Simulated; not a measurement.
## Si (I4_1/amd, 2 atoms in the cell): vibrational entropy S against temperature, fitted and tested on a withheld row

This is not the structure that Si takes at ambient pressure and room temperature (diamond type); it is a model or a phase of other conditions.

System: Si (I4_1/amd, 2 atoms in the cell), 2 Si in the cell. Cell as run: a = 3.611, b = 3.611, c = 3.611 Å, angles 97.6, 97.6, 137.5°, 2 atoms. From the study “Si (I4_1/amd, 2 atoms in the cell): phonons and vibrational spectra”.

Method: DFT LDA, scalar-relativistic, plane waves, PAW. Settings shared by all rows: cutoff 420 eV, 16×16×16 k-mesh, 4×4×4 q-mesh, Methfessel-Paxton occupations, smearing width 0.15 eV. These are harmonic frequencies at zero temperature: anharmonic shifts, linewidths and thermal expansion are left out.

Harmonic thermodynamic functions per atom, from the density of states. Interpolated from a 4×4×4 q mesh.

Results; the value marked ? is withheld:

| temperature (K) | vibrational entropy S (J/mol-atom/K) |
| --- | --- |
| 0 | 0.00 |
| 50 | 1.28 |
| 100 | 6.32 |
| 200 | 17.32 |
| 300 | 25.88 |
| 400 | 32.47 |
| 500 | 37.75 |
| 600 | 42.14 |
| 700 | ? |
| 800 | 49.17 |
| 900 | 52.06 |
| 1000 | 54.66 |

What vibrational entropy S should the row at temperature = 700 K hold? Fit a suitable law to the other rows.

**Law.** At high temperature the harmonic entropy is S = 3R [ln(T/θ₀) + 1] + b/T², with kθ₀ the geometric mean of ħω, so S − 3R ln T is a straight line in 1/T² (3R = 24.943 J/(mol K), T in K). Only rows from 300 K up are used. In symbols, S − 3R ln T = c0 + c1 (10⁴/T²), with vibrational entropy S in J/mol-atom/K.

**Fit.** Least squares on 7 rows: the means are 0.0399084 for 10⁴/T² and -117.268 for S − 3R ln T; the sums about the means are Sxx = 0.00797109 and Sxy = 0.098848. So c1 = Sxy/Sxx = 12.4008 and c0 = -117.268 − c1 × 0.0399084 = -117.763.

| temperature (K) | 10⁴/T² | S − 3R ln T | computed | fit | computed − fit |
| --- | --- | --- | --- | --- | --- |
| 300 | 0.11111 | -116.3917 | 25.88 | 25.887 | -0.007 |
| 400 | 0.0625 | -116.9775 | 32.47 | 32.460 | 0.010 |
| 500 | 0.04 | -117.2635 | 37.75 | 37.746 | 0.004 |
| 600 | 0.027778 | -117.4212 | 42.14 | 42.143 | -0.003 |
| 800 | 0.015625 | -117.5669 | 49.17 | 49.168 | 0.002 |
| 900 | 0.012346 | -117.6149 | 52.06 | 52.065 | -0.005 |
| 1000 | 0.01 | -117.6429 | 54.66 | 54.664 | -0.004 |

The intercept is 3R (1 − ln θ₀), so θ₀ = exp(1 − c0/3R) = 305 K, or 212 cm⁻¹.

**Prediction.** At temperature = 700 K, 10⁴/T² = 0.020408, the fit gives S − 3R ln T = -117.5099, so the law predicts 45.896 J/mol-atom/K. The computed value is 45.90 J/mol-atom/K, within one unit of its last digit of the prediction. The row lies between fitted rows, so this is an interpolation.

Cost of the run (DFPT phonons, LDA, Si, 2 atoms, k-mesh 16×16×16, cutoff 420 eV, q-mesh 4×4×4): 4.4 min of wall time on 4 threads of Arm Neoverse V1, shared host.

[Hosts, paths, dates, database ids (printed as entryN), source tags and the programs' standing remarks are cut or masked in the printed files.]
